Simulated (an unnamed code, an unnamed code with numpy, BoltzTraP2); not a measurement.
## BAs: Seebeck coefficient, 600 K against p-type doping, fitted and tested on a withheld row

System: BAs, 1 B and 1 As in the cell, space group F-43m. Cell as run: a = 3.378, b = 3.378, c = 3.378 Å, angles 60.0, 60.0, 60.0°, 2 atoms. From the study “BAs: band edges, effective masses and transport”.

Method: DFT LDA, scalar-relativistic, plane waves, PAW (unnamed code). Settings shared by all rows: cutoff 420 eV, Gaussian occupations. The valence top is 3-fold degenerate, so holes have several branches whose masses depend on direction. Spin–orbit coupling, left out here, would split a branch off, which lowers the hole density of states and the p-type Seebeck coefficient. Semilocal functionals usually give gaps that are too small, and light masses that are too light along with them. Spin–orbit coupling is left out, which can shift and split bands of the heavier elements. The cell is held at the given size, where this functional leaves a pressure of -3.9 GPa; gaps, masses and elastic constants belong to that cell.

Boltzmann transport in rigid bands with a constant relaxation time, without phonon drag. Mean of the diagonal.

The table, with one value held back:

| p-type doping (cm⁻³) | Seebeck coefficient, 600 K (μV/K) |
| --- | --- |
| 1.000e17 | 789.7 |
| 1.000e18 | ? |
| 3.000e18 | 497.3 |
| 1.000e19 | 394.2 |
| 3.000e19 | 301.2 |
| 1.000e20 | 202.5 |
| 3.000e20 | 120.8 |
| 1.000e21 | 60.6 |

Choose a law, fit it, and give the withheld Seebeck coefficient, 600 K (p-type doping = 1.000e18 cm⁻³).

**Law.** For a non-degenerate semiconductor the Seebeck coefficient moves by (k/e) ln 10 = 198 μV/K for each decade of carriers, a straight line in log10 n. Only rows with |S| over 200 μV/K (a picked bound, near the onset of degeneracy) and past any maximum of |S| are used. In symbols, S = c0 + c1 log10 n, with Seebeck coefficient, 600 K in μV/K.

**Fit.** Least squares on 5 rows: the means are 18.7908 for log10 n and 436.98 for the value; the sums about the means are Sxx = 5.28223 and Sxy = -1036.23. So c1 = Sxy/Sxx = -196.173 and c0 = 436.98 − c1 × 18.7908 = 4123.24.

| p-type doping (cm⁻³) | log10 n | computed | fit | computed − fit |
| --- | --- | --- | --- | --- |
| 1.000e17 | 17 | 789.7 | 788.30 | 1.40 |
| 3.000e18 | 18.477 | 497.3 | 498.55 | -1.25 |
| 1.000e19 | 19 | 394.2 | 395.95 | -1.75 |
| 3.000e19 | 19.477 | 301.2 | 302.38 | -1.18 |
| 1.000e20 | 20 | 202.5 | 199.78 | 2.72 |

The slope is -196 μV/K a decade, 99 % of the non-degenerate 198.

**Prediction.** At p-type doping = 1.000e18 cm⁻³, log10 n = 18, so the law predicts 592.13 μV/K. The computed value is 591.8 μV/K, 0.33 below the prediction (0.1 % of it). The row lies between fitted rows, so this is an interpolation. The miss is smaller than the rms residual of the fit, 1.75.

Wall times in the study that this comes from, which may hold more runs than are used here (unnamed code, LDA, BAs, 2 atoms, cutoff 420 eV), all on 4 threads of Arm Neoverse V1, shared host:

| run | k-mesh | dense mesh | runs | wall time |
| --- | --- | --- | --- | --- |
| SCF | 6×6×6 | – | 1 | 0.9 s |
| SCF | 10×10×10 | – | 1 | 0.74 s |
| SCF, dense-mesh levels and bands, from a saved state | 10×10×10 | 24×24×24 | 1 | 3.5 s |
| SCF and states at listed k-points, from a saved state | 10×10×10 | – | 3 | 0.83 to 1.4 s each |

[Hosts, paths, dates, database ids (printed as entryN), source tags and the programs' standing remarks are cut or masked in the printed files.]
